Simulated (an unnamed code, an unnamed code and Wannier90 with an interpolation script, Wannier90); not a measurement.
Planning a run of the unnamed code on BiOBr (P4/nmm). The input:

```yaml
crystal:
  lattice:
    - [3.916, 0.0, 0.0]
    - [0.0, 3.916, 0.0]
    - [0.0, 0.0, 8.077]
  atoms:
    - { symbol: Bi, position: [0.0, 0.5, 0.154] }
    - { symbol: Bi, position: [0.5, 0.0, 0.846] }
    - { symbol: Br, position: [0.0, 0.5, 0.653] }
    - { symbol: Br, position: [0.5, 0.0, 0.347] }
    - { symbol: O, position: [0.0, 0.0, 0.0] }
    - { symbol: O, position: [0.5, 0.5, 0.0] }
kpoints:
  mp_grid: { grid: [4, 4, 2] }
  band_path:
    path:
      - [[0.0, 0.0, 0.0], [0.0, 0.5, 0.0], [0.5, 0.5, 0.0], [0.0, 0.0, 0.0], [0.0, 0.0, 0.5], [0.0, 0.5, 0.5], [0.5, 0.5, 0.5], [0.0, 0.0, 0.5]]
      - [[0.0, 0.5, 0.0], [0.0, 0.5, 0.5]]
      - [[0.5, 0.5, 0.0], [0.5, 0.5, 0.5]]
    npoints: 10
hamiltonian:
  xc: lda
scf:
  occupations: { method: fermi_dirac, width: 0.02 }
  n_extra_bands: 12
magnetization:
  noncollinear: true
  spin_orbit: true
output:
  eigenvalues: true
```

The database entry behind the starting cell differs from later determinations by our own check (0.1 to 0.3 % short, probably kX units), so it need not match the best structure at ambient conditions.

```sh
dft run input.yaml --threads 8 --pin off --max-ram 18432MiB --backend cpu --events-out ev --progress --plain --runs-dir out
```

Q: How long will it take on 8 threads of Arm Neoverse V2, shared host, and how much memory?

It took 18 s; on shared hardware allow 8.9 s to 35 s. Peak host memory was 1.5 GiB. The sizes that set the cost: 2419 plane waves a state, 12 irreducible k points and 8 SCF cycles.

[Paths, hosts, dates, memory and timing lines, banners, echoed tables and standing remarks are left out of the program output.]

[Logs are printed without paths, hosts, clocks, repeated set-up lines and the standing remarks that a program may print on its own settings, such as how far it seeks lower states.]

[Runs of the session that timed out or met a known fault of the program may be left out.]

[Hosts, paths, dates, database ids (printed as entryN), source tags and the programs' standing remarks are cut or masked in the printed files.]
